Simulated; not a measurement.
## Ag (Fm-3m, 1 atom in the cell): vibrational entropy S against temperature, fitted and tested on a withheld row

System: Ag (Fm-3m, 1 atom in the cell), 1 Ag in the cell. Cell as run: a = 2.933, b = 2.933, c = 2.933 Å, angles 60.0, 60.0, 60.0°, 1 atoms. From the study “Lattice dynamics of Ag (Fm-3m, 1 atom in the cell)”.

Method: DFT PBE, scalar-relativistic, plane waves, PAW. Settings shared by all rows: cutoff 420 eV, 20×20×20 k-mesh, 4×4×4 q-mesh, Methfessel-Paxton occupations, smearing width 0.2 eV. These are harmonic frequencies at zero temperature: anharmonic shifts, linewidths and thermal expansion are left out.

Harmonic thermodynamic functions per atom, from the density of states. Interpolated from a 4×4×4 q mesh.

Computed values, one withheld:

```tsv
temperature (K)	vibrational entropy S (J/mol-atom/K)
0	0.00
50	7.02
100	18.97
200	34.57
300	44.35
400	51.41
500	?
600	61.43
700	65.26
800	68.58
900	71.51
1000	74.13
```

Q: Fit the rows given and predict the vibrational entropy S at temperature = 500 K.

**Law.** At high temperature the harmonic entropy is S = 3R [ln(T/θ₀) + 1] + b/T², with kθ₀ the geometric mean of ħω, so S − 3R ln T is a straight line in 1/T² (3R = 24.943 J/(mol K), T in K). Only rows from 300 K up are used. In symbols, S − 3R ln T = c0 + c1 (10⁴/T²), with vibrational entropy S in J/mol-atom/K.

**Fit.** Least squares on 7 rows: the means are 0.0371096 for 10⁴/T² and -98.1045 for S − 3R ln T; the sums about the means are Sxx = 0.00829651 and Sxy = 0.0206499. So c1 = Sxy/Sxx = 2.489 and c0 = -98.1045 − c1 × 0.0371096 = -98.1968.

```tsv
temperature (K)	10⁴/T²	S − 3R ln T	computed	fit	computed − fit
300	0.11111	-97.9217	44.35	44.351	-0.001
400	0.0625	-98.0375	51.41	51.406	0.004
600	0.027778	-98.1312	61.43	61.434	-0.004
700	0.020408	-98.1462	65.26	65.260	0.000
800	0.015625	-98.1569	68.58	68.579	0.001
900	0.012346	-98.1649	71.51	71.509	0.001
1000	0.01	-98.1729	74.13	74.131	-0.001
```

The intercept is 3R (1 − ln θ₀), so θ₀ = exp(1 − c0/3R) = 139 K, or 96.8 cm⁻¹.

**Prediction.** At temperature = 500 K, 10⁴/T² = 0.04, the fit gives S − 3R ln T = -98.0972, so the law predicts 56.916 J/mol-atom/K. The computed value is 56.92 J/mol-atom/K, within one unit of its last digit of the prediction. The row lies between fitted rows, so this is an interpolation.

Measured cost: 5.1 min on 4 threads of Arm Neoverse N1, shared host (DFPT phonons, PBE, Ag, 1 atom, k-mesh 20×20×20, cutoff 420 eV, q-mesh 4×4×4).

[Logs are printed without paths, hosts, clocks, repeated set-up lines and the standing remarks that a program may print on its own settings, such as how far it seeks lower states.]

[Hosts, paths, dates, database ids (printed as entryN), source tags and the programs' standing remarks are cut or masked in the printed files.]
